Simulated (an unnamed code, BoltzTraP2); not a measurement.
**Carriers in CdS (Hawleyite)**

Aim: where do the bands of CdS (Hawleyite) have their extrema, how heavy are electrons and holes, and what Seebeck coefficient follows?

Calculated with the unnamed code; DFT PBEsol, scalar-relativistic, plane waves, PAW.

### 1. The structure

The structure is cubic, space group F-43m (No. 216). The conventional cell has a = 5.833 Å, b = 5.833 Å, c = 5.833 Å, α = 90.00°, β = 90.00°, γ = 90.00°. Nearest to Cd lie 4 S at 2.53 Å. Nearest to S lie 4 Cd at 2.53 Å. Farther neighbours and most contacts between anions are not listed.

Coordinates:

```cif
data_structure
_symmetry_space_group_name_H-M 'F-43m'
_symmetry_Int_Tables_number 216
_cell_length_a 5.8330
_cell_length_b 5.8330
_cell_length_c 5.8330
_cell_angle_alpha 90.000
_cell_angle_beta 90.000
_cell_angle_gamma 90.000
_cell_volume 198.46
loop_
_atom_site_label
_atom_site_type_symbol
_atom_site_symmetry_multiplicity
_atom_site_Wyckoff_symbol
_atom_site_fract_x
_atom_site_fract_y
_atom_site_fract_z
_atom_site_occupancy
Cd1 Cd 4 a 0.00000 0.00000 0.00000 1
S1 S 4 c 0.25000 0.25000 0.25000 1
```

### 2. A first look on a coarse mesh

A coarse mesh with broad smearing shows cheaply whether there is a gap and how far the cell is from rest. The later settings follow from it.

input.yaml

```yaml
crystal:
  lattice:
    - [0.0, 2.9165, 2.9165]
    - [2.9165, 0.0, 2.9165]
    - [2.9165, 2.9165, 0.0]
  atoms:
    - { symbol: Cd, position: [0.0, 0.0, 0.0] }
    - { symbol: S, position: [0.75, 0.75, 0.75] }
kpoints:
  mp_grid: { grid: [6, 6, 6] }
hamiltonian:
  xc: pbesol
scf:
  occupations: { method: gaussian, width: 0.05 }
output:
  forces: true
  stress: true
  eigenvalues: true
```

Launch:

```console
dft run input.yaml --threads 4 --pin off --max-ram 9216MiB --backend cpu --events-out ev --progress --plain --runs-dir out
```

Numbers of over 12 decimals in the logs are rounded to 6 here.

Log:

```text
Engine: dft, aarch64-unknown-linux-gnu
Pseudopotentials: kind: paw
Pseudopotential: Cd, paw, valence charge 20, recommended cutoff 420 eV (normal), Cd.paw
Pseudopotential: S, paw, valence charge 6, recommended cutoff 420 eV (normal), S.paw
Functional definition: PBEsol
  exchange = pbesol_x
  correlation = pbesol_c
Crystal: 2 atoms, lattice volume = 49.615 Å³
Basis set: ecut = 420 eV, 941 PW (Γ), exchange–correlation on 60×60×60 points (8 copies of the dense FFT grid, shifted against one another)
Bands: 17, of which v1, the nominal top of the filled ones, is band 13 counted from 1 (12 counted from 0)
Symmetry: 24 space group operations
Space group: F-43m (ITA 216), of the structure as read, at distance tolerance 3.7e-5 Å
k-points: 16 of 216 (time reversal used)
Non-local potential: Cd, projectors of the file, l = 0: 3, l = 1: 2, l = 2: 2, l = 3: 1
Non-local potential: S, projectors of the file, l = 0: 2, l = 1: 2, l = 2: 2
PAW form: soft (Blöchl's): semilocal exchange-correlation on the pseudo side does not see the compensation charge
PAW frozen core: Cd, regenerated for the run's functional, and the local potential with it (the file was generated under x = pbe(κ = 0.804, μ = 0.219515), c = pbe(β = 0.066725))
PAW frozen core: S, regenerated for the run's functional, and the local potential with it (the file was generated under x = pbe(κ = 0.804, μ = 0.219515), c = pbe(β = 0.066725))
PAW one-centre angular grid: Cd, 590 points (default); XC on 64 Gauss nodes
PAW one-centre angular grid: S, 110 points (default); XC on 64 Gauss nodes
Initial density: superposition of atomic densities (neutral atoms: chi_scale 0, normalization atom), corrected by the library's trained network
Initial wavefunctions: pseudopotential atomic-orbital guess
Functional: x = pbesol(κ = 0.804, μ = 0.123457), c = pbesol(β = 0.046)
SCF iter   1: F=—  HF=-9070.225490 eV  |F-HF|=—  |Δ(HF+E_count)|=         —  Δρ=5.20e-3  dr2=1.80e-2  ethr=1.77e-3  ⟨swp⟩=5.4  Hψ=1303  notcnv=0
preconditioner: auto → none  [insulator: Δε(μ)=0.934 eV  Ē_g=12.226 eV  σ=0.050 eV  W_gap=1.00  n_scr=14 (ndim 8)  ℏωp=22.4 eV  f_vac=0.128  D(μ)=0.00/eV (n_scr^D=0)  ε∞_Penn≈4.3]
SCF iter   2: F=—  HF=-9070.220331 eV  |F-HF|=—  |Δ(HF+E_count)|=   5.16e-3  Δρ=1.06e-3  dr2=3.05e-4  ethr=6.91e-5  ⟨swp⟩=2.6  Hψ=608  notcnv=0
SCF iter   3: F=—  HF=-9070.220309 eV  |F-HF|=—  |Δ(HF+E_count)|=   2.21e-5  Δρ=4.83e-4  dr2=5.84e-5  ethr=1.17e-6  ⟨swp⟩=2.0  Hψ=410  notcnv=0
SCF iter   4: F=—  HF=-9070.220337 eV  |F-HF|=—  |Δ(HF+E_count)|=   2.79e-5  Δρ=2.28e-4  dr2=2.26e-5  ethr=2.25e-7  ⟨swp⟩=2.1  Hψ=403  notcnv=0
SCF iter   5: F=—  HF=-9070.220332 eV  |F-HF|=—  |Δ(HF+E_count)|=   4.42e-6  Δρ=2.02e-5  dr2=1.48e-7  ethr=8.70e-8  ⟨swp⟩=2.1  Hψ=408  notcnv=0
SCF iter   6: F=-9070.220332 eV  HF=-9070.220332 eV  |F-HF|=9.72e-9  |Δ(HF+E_count)|=   1.00e-7  Δρ=5.04e-6  dr2=8.09e-9  ethr=3.85e-10  ⟨swp⟩=5.0  Hψ=1211  notcnv=0
SCF 1 converged in 6 iterations: F = -9070.220332 eV  dr2 = 8.09e-9
  greatest PAW one-centre occupation: 1.000 electrons in one spin orbital (limit 2), on the Cd atom at site 0 (counted from 0), in its partial waves of l = 0
SCF converged after 6 iterations
Free energy (F): -9070.220332 eV
Harris-Foulkes:  -9070.220332 eV  (|F-HF|=9.72e-9)
Internal energy: -9070.220332 eV  (E = F + TS)
E sigma→0 (E₀):  -9070.220332 eV
Fermi energy:    7.308809 eV
--- Per-component energies (eV) ---
  E_band       = -508.960221
  E_kinetic    = 611.244495
  E_local      = -4012.844298  (includes V_loc(G=0)·N_el)
  E_nonlocal   = 65.415741
  E_hartree    = 1839.982941
  E_xc         = -271.215553
  E_vxc        = -307.929357  (∫ρ·V_xc dr)
  E_paw        = -4598.226283  (= ΣΔE_a)
  E_vpaw       = -544.818123  (= ΣTr[D̂ρ^β])
  E_aug_tail   = 0.000014  (compensation charges beyond the density's cutoff)
  E_ewald      = -2704.981299
  E_core_change = 0.403909  (= ΣΔE_core)
  E_smearing   = -0.000000  (= −TS)
  E_closure    = 0.000000  (closes the sum)
  Σ components = -9070.220332   (vs F -9070.220332, Δ=0.00e0)
--- Forces (eV/Å), atoms counted from 1 ---
  atom   1  Cd    -0.00000000     0.00000000     0.00000000
  atom   2  S      0.00000000    -0.00000000    -0.00000000
  max |Σ_I F_I| component: 1.02e-16 eV/Å
--- Stress (GPa, compression-positive) ---
       -0.262653       0.000000      -0.000000
        0.000000      -0.262653       0.000000
       -0.000000       0.000000      -0.262653
  P = ⅓ Tr σ = -0.2627 GPa (-2.627 kbar)
--- Band table (eV; the first three rows and the last of 16) ---
  k-point 0: bands = [... 9 lower, -0.4320, 6.8066, 6.8066, 6.8066, 7.8083, 13.2249, 13.2249, 13.2249]
  k-point 1: bands = [... 9 lower, -0.4329, 5.2578, 6.5980, 6.5980, 9.0007, 12.8679, 13.5437, 13.5437]
  k-point 2: bands = [... 9 lower, -0.4154, 3.3475, 6.2194, 6.2194, 9.6587, 13.3811, 13.7715, 13.7715]
  k-point 15: bands = [... 9 lower, 0.1589, 2.8337, 4.5883, 4.6579, 11.3866, 11.8289, 14.8544, 15.0157]
```

Run time: 0.49 s. Hardware: 4 threads of Arm Neoverse V2, shared host; peak memory 0.3 GiB; 1.4 s of CPU time.

In the SCF lines HF is the Harris–Foulkes energy and dr2 the Hartree energy of the density residual, in eV; the loop may stop once dr2 is under the threshold and the program's other checks hold. Hψ counts applications of the Hamiltonian.

Numbers from this step:

- free energy: -9070.2203 eV
- pressure: -0.2627 GPa
- energy per atom: -4535.1102 eV
- volume per atom: 24.81 Å³
- VBM k: 0, 0, 0
- CBM k: 0, 0, 0
- gap on the ground-state mesh: 1.002 eV
- direct gap on the ground-state mesh: 1.002 eV

The cell starts near rest (-0.3 GPa), and the mesh shows a gap of 1.00 eV.

### 3. The cell as tabulated

The cell keeps its given size, so that the results do not carry the functional's error in volume. Symmetry or small forces leave the ions in place.

input.yaml, the sections that differ from step 2:

```yaml
kpoints:
  mp_grid: { grid: [8, 8, 8] }
scf:
  occupations: { method: gaussian, width: 0.02 }
output:
  forces: true
  stress: true
  eigenvalues: true
  populations: true
# crystal, hamiltonian: as in step 2
```

Log:

```text
[...]
Crystal: 2 atoms, lattice volume = 49.615 Å³
Basis set: ecut = 420 eV, 941 PW (Γ), exchange–correlation on 60×60×60 points (8 copies of the dense FFT grid, shifted against one another)
Bands: 17, of which v1, the nominal top of the filled ones, is band 13 counted from 1 (12 counted from 0)
Symmetry: 24 space group operations
[...]
k-points: 29 of 512 (time reversal used)
[...]
SCF iter   1: F=—  HF=-9070.228228 eV  |F-HF|=—  |Δ(HF+E_count)|=         —  Δρ=5.28e-3  dr2=1.87e-2  ethr=1.77e-3  ⟨swp⟩=5.9  Hψ=2506  notcnv=0
[...]
SCF iter   6: F=-9070.222837 eV  HF=-9070.222837 eV  |F-HF|=9.18e-9  |Δ(HF+E_count)|=   1.13e-7  Δρ=5.35e-6  dr2=8.94e-9  ethr=3.85e-10  ⟨swp⟩=5.0  Hψ=2153  notcnv=0
SCF 1 converged in 6 iterations: F = -9070.222837 eV  dr2 = 8.94e-9
[...]
SCF converged after 6 iterations
Free energy (F): -9070.222837 eV
[...]
Internal energy: -9070.222837 eV  (E = F + TS)
E sigma→0 (E₀):  -9070.222837 eV
Fermi energy:    7.305787 eV
[...]
--- Stress (GPa, compression-positive) ---
       -0.271113      -0.000000      -0.000000
        0.000000      -0.271113       0.000000
       -0.000000       0.000000      -0.271113
  P = ⅓ Tr σ = -0.2711 GPa (-2.711 kbar)
--- Band table (eV; the first three rows and the last of 29) ---
  k-point 0: bands = [... 9 lower, -0.4319, 6.8041, 6.8041, 6.8041, 7.8071, 13.2241, 13.2241, 13.2241]
  k-point 1: bands = [... 9 lower, -0.4331, 5.7457, 6.6800, 6.6800, 8.6736, 12.9523, 13.4241, 13.4241]
  k-point 2: bands = [... 9 lower, -0.4279, 4.2658, 6.4010, 6.4010, 9.4663, 12.9468, 13.7314, 13.7314]
  k-point 28: bands = [... 9 lower, 0.2035, 2.8460, 4.4910, 4.5786, 12.0988, 12.1668, 13.8975, 14.6672]
--- Löwdin populations: 2 sites ---
  site symbol       q [e]
     0     Cd     18.7397
     1      S      7.0563
  spilling = 0.007844 (of n_electrons = 26.000000)
```

Elapsed: 0.84 s, on 4 threads; peak memory 0.33 GiB; 2.7 s of CPU time.

Numbers from this step:

* free energy: -9070.2228 eV
* pressure: -0.2711 GPa
* energy per atom: -4535.1114 eV
* gap on the ground-state mesh: 1.003 eV
* direct gap on the ground-state mesh: 1.003 eV

The value for the gap on the ground-state mesh stays at 1.00 eV, as in step 2 (changed since: k-mesh 8×8×8 and smearing width 0.02 eV).

### 4. Band mesh and path

A mesh of 20×20×20 points at fixed density shows where the extrema lie and feeds the interpolation.

input.yaml, the sections that differ from step 3:

```yaml
kpoints:
  mp_grid: { grid: [8, 8, 8] }
  band_path:
    path:
      - [[0.0, 0.0, 0.0], [-0.5, -0.5, 0.0], [-0.375, -0.375, 0.25]]
      - [[-0.375, 0.0, 0.375], [0.0, 0.0, 0.0], [0.0, 0.0, 0.5], [-0.5, -0.25, 0.25], [-0.5, -0.5, 0.0]]
    npoints: 8
scf:
  occupations: { method: gaussian, width: 0.01 }
  n_extra_bands: 8
output:
  eigenvalues: true
  boltztrap: { nscf_kmesh: [20, 20, 20] }
checkpoint:
  read: start.run
  write: ck
  compress: false
  write_wavefunctions: false
  write_every: 100000
# crystal, hamiltonian: as in step 3
```

Log:

```text
Warning: checkpoint.read: basis.xc_grid differs: saved 2, current 1 (points along each axis for each point of the dense box; where the key is left out runs that use forces, runs that use the stress, dielectric runs by a finite field, finite-displacement phonons, runs of phonons.displacement_patterns under a GGA or a meta-GGA, phonons by method: dfpt, dielectric runs by the response, runs on support functions, runs on [...]
[...]
Crystal: 2 atoms, lattice volume = 49.615 Å³
Basis set: ecut = 420 eV, 941 PW (Γ)
Bands: 21, of which v1, the nominal top of the filled ones, is band 13 counted from 1 (12 counted from 0)
Symmetry: 24 space group operations
[...]
k-points: 29 of 512 (time reversal used)
[...]
iter 1 solved again at ethr=8.96e-8 eV; its pass at ethr=3.10e-3 eV (dr2=2.33e-5 eV) is discarded
[...]
SCF iter   2: F=-9070.222852 eV  HF=-9070.222852 eV  |F-HF|=4.02e-9  |Δ(HF+E_count)|=   6.80e-9  Δρ=2.24e-6  dr2=1.86e-9  ethr=3.36e-11  ⟨swp⟩=4.2  Hψ=1738  notcnv=0
SCF 1 converged in 2 iterations: F = -9070.222852 eV  dr2 = 1.86e-9
[...]
NSCF: frozen V_eff on 50 k-points
[...]
SCF converged after 2 iterations
Free energy (F): -9070.222852 eV
[...]
Internal energy: -9070.222852 eV  (E = F + TS)
E sigma→0 (E₀):  -9070.222852 eV
Fermi energy:    7.305590 eV
[...]
--- Band table (eV; the first three rows and the last of 29) ---
  k-point 0: bands = [... 9 lower, -0.4321, 6.8040, 6.8040, 6.8040, 7.8070, 13.2241, 13.2241, 13.2241, ... 4 higher]
  k-point 1: bands = [... 9 lower, -0.4332, 5.7456, 6.6800, 6.6800, 8.6736, 12.9523, 13.4241, 13.4241, ... 4 higher]
  k-point 2: bands = [... 9 lower, -0.4280, 4.2658, 6.4010, 6.4010, 9.4662, 12.9468, 13.7314, 13.7314, ... 4 higher]
  k-point 28: bands = [... 9 lower, 0.2034, 2.8460, 4.4909, 4.5786, 12.0988, 12.1668, 13.8975, 14.6672, ... 4 higher]
```

Wall time 5.2 s (4 threads); peak memory 0.38 GiB.

This step gave:

* free energy: -9070.2229 eV

Electronic bands along the path, in eV, zero at the Fermi level of the run; v1 is the highest filled band, c1 the lowest empty one:

| point | v3 | v2 | v1 | c1 | c2 |
| --- | --- | --- | --- | --- | --- |
| Γ | -0.50 | -0.50 | -0.50 | 0.50 | 5.92 |
| halfway | -2.86 | -1.54 | -1.54 | 2.98 | 4.19 |
| X | -4.51 | -2.41 | -2.41 | 2.89 | 3.75 |
| halfway | -4.50 | -2.69 | -2.31 | 3.19 | 4.05 |
| U | -4.49 | -3.08 | -2.05 | 3.60 | 4.85 |
| jump to K | -4.49 | -3.08 | -2.05 | 3.60 | 4.85 |
| halfway | -3.31 | -1.89 | -0.93 | 3.00 | 5.46 |
| Γ | -0.50 | -0.50 | -0.50 | 0.50 | 5.92 |
| halfway | -3.04 | -0.91 | -0.91 | 2.16 | 5.64 |
| L | -4.97 | -1.26 | -1.26 | 2.38 | 6.39 |
| halfway | -4.68 | -2.47 | -1.74 | 3.78 | 5.17 |
| W | -4.46 | -2.81 | -2.73 | 4.79 | 4.86 |
| halfway | -4.49 | -2.62 | -2.57 | 3.61 | 4.24 |
| X | -4.51 | -2.41 | -2.41 | 2.89 | 3.75 |

The electronic bands as a text plot (rows in eV, shown from -5.0 to 3.7 only):

```
    3.6 |            +   ++   ++                             +
    3.2 |       +++    ++                            +        ++
    2.8 |     ++   ++++         +                   +           +
    2.5 |    +                   ++          +++++++
    2.1 |                                   +
    1.7 |  ++                      ++      +
    1.4 |                                ++
    1.0 | +                          +
    0.7 |+                            +++
    0.3 |
   -0.1 |
   -0.4 |**                        ******
   -0.8 | ***                   *****   *****
   -1.2 |    *                **     *       *******
   -1.5 |  ** **            **   **      **       ****
   -1.9 |       **        **    *  **                 **
   -2.2 |    *    ********    **           *         *  *       *
   -2.6 |             **         **                   ** *******
   -3.0 |     **        ******              *           ****
   -3.3 |       **              *
   -3.7 |                                    **
   -4.1 |         *           **
   -4.4 |          ***********                 *       **********
   -4.8 |                                       *******
         Γ           X  U|K            Γ         L        W     X
```

The path shows a direct gap of 1.00 eV (valence top at Γ, conduction bottom at Γ).

### 5. Effective masses

Central differences along 13 directions give the curvature at each extremum. Two step lengths are used, which the caption names.

input.yaml, the sections that differ from step 4:

```yaml
kpoints:
  mp_grid: { grid: [8, 8, 8] }
output:
  eigenvalues: true
  eigenstates:
    kpoints:
      - [0.0, 0.0, 0.0]
      - [0.0, 0.003713403, 0.003713403]
      - [0.003713403, 0.0, 0.003713403]
      - [0.003713403, 0.003713403, 0.0]
      - [0.002625773, 0.002625773, 0.005251545]
      - [-0.002625773, 0.002625773, 0.0]
      - [0.002625773, 0.005251545, 0.002625773]
      - [-0.002625773, 0.0, 0.002625773]
      [... 98 more points cut here ...]
# crystal, hamiltonian, scf, checkpoint: as in step 4
```

Log:

```text
[...]
Crystal: 2 atoms, lattice volume = 49.615 Å³
Basis set: ecut = 420 eV, 941 PW (Γ)
Bands: 21, of which v1, the nominal top of the filled ones, is band 13 counted from 1 (12 counted from 0)
Symmetry: 24 space group operations
[...]
k-points: 29 of 512 (time reversal used)
[...]
SCF iter   2: F=-9070.222852 eV  HF=-9070.222852 eV  |F-HF|=4.02e-9  |Δ(HF+E_count)|=   6.80e-9  Δρ=2.24e-6  dr2=1.86e-9  ethr=3.36e-11  ⟨swp⟩=4.2  Hψ=1738  notcnv=0
SCF 1 converged in 2 iterations: F = -9070.222852 eV  dr2 = 1.86e-9
[...]
SCF converged after 2 iterations
Free energy (F): -9070.222852 eV
[...]
Internal energy: -9070.222852 eV  (E = F + TS)
E sigma→0 (E₀):  -9070.222852 eV
Fermi energy:    7.305590 eV
[...]
--- Band table (eV; the first three rows and the last of 29) ---
  k-point 0: bands = [... 9 lower, -0.4321, 6.8040, 6.8040, 6.8040, 7.8070, 13.2241, 13.2241, 13.2241, ... 4 higher]
  k-point 1: bands = [... 9 lower, -0.4332, 5.7456, 6.6800, 6.6800, 8.6736, 12.9523, 13.4241, 13.4241, ... 4 higher]
  k-point 2: bands = [... 9 lower, -0.4280, 4.2658, 6.4010, 6.4010, 9.4662, 12.9468, 13.7314, 13.7314, ... 4 higher]
  k-point 28: bands = [... 9 lower, 0.2034, 2.8460, 4.4909, 4.5786, 12.0988, 12.1668, 13.8975, 14.6672, ... 4 higher]
```

Run time: 2.5 s. Hardware: 4 threads; peak memory 0.32 GiB.

This step gave:

| Property | Result |
| --- | --- |
| gap | 1.003 eV |
| least direct gap at the extrema | 1.003 eV |

Principal masses from central differences at 0.008 and 0.03 1/Å; none where several bands meet, where no mass tensor could be fitted or where the gap at the point is too small for a parabola. Band extrema:

| band | point | k1 | k2 | k3 | valleys in the zone | degeneracy | E - E_VBM (eV) | direct gap there (eV) | m1 (m_e) | m2 (m_e) | m3 (m_e) | DOS mass of one valley (m_e) | conductivity mass (m_e) | non-parabolicity (1/eV) |
| --- | --- | --- | --- | --- | --- | --- | --- | --- | --- | --- | --- | --- | --- | --- |
| conduction | Γ | 0 | 0 | 0 | 1 | 1 | 1.003 | 1.003 | 0.112 | 0.112 | 0.112 | 0.112 | 0.112 | 0.98 |
| valence | Γ | 0 | 0 | 0 | 1 | 3 | 0 | 1.003 | - | - | - | - | - | - |

Cartesian directions of the cell. Directional masses, by row:

| band | point | branch from the edge | offset from the edge (eV) | m along 100 (m_e) | m along 010 (m_e) | m along 001 (m_e) | m along 110 (m_e) | m along 101 (m_e) | m along 011 (m_e) | m along 111 (m_e) |
| --- | --- | --- | --- | --- | --- | --- | --- | --- | --- | --- |
| conduction | Γ | 1 | 0 | 0.111 | 0.111 | 0.111 | 0.112 | 0.112 | 0.112 | 0.112 |
| valence | Γ | 1 | 0 | 0.755 | 0.755 | 0.755 | 3.27 | 3.27 | 3.27 | 1.55 |
| valence | Γ | 2 | 0 | 0.755 | 0.755 | 0.755 | 0.754 | 0.754 | 0.754 | 1.55 |
| valence | Γ | 3 | 0 | 0.118 | 0.118 | 0.118 | 0.105 | 0.105 | 0.105 | 0.102 |

The band alignment (eV, zero at the valence-band maximum):

|  | energy (eV) |
| --- | --- |
| conduction Γ | 1.00 |
| valence Γ | 0.00 |
| valence Γ | 0.00 |
| valence Γ | 0.00 |

The refined gap is 1.003 eV, within a few meV of the value on the ground-state mesh. The valence top is threefold here, which spin–orbit coupling would split.

[end of part 1 of 2]

[Launcher and loader lines and one remark on files are left out of these logs.]

[Logs are printed without paths, hosts, clocks, repeated set-up lines and the standing remarks that a program may print on its own settings, such as how far it seeks lower states.]

[Hosts, paths, dates, database ids (printed as entryN), source tags and the programs' standing remarks are cut or masked in the printed files.]
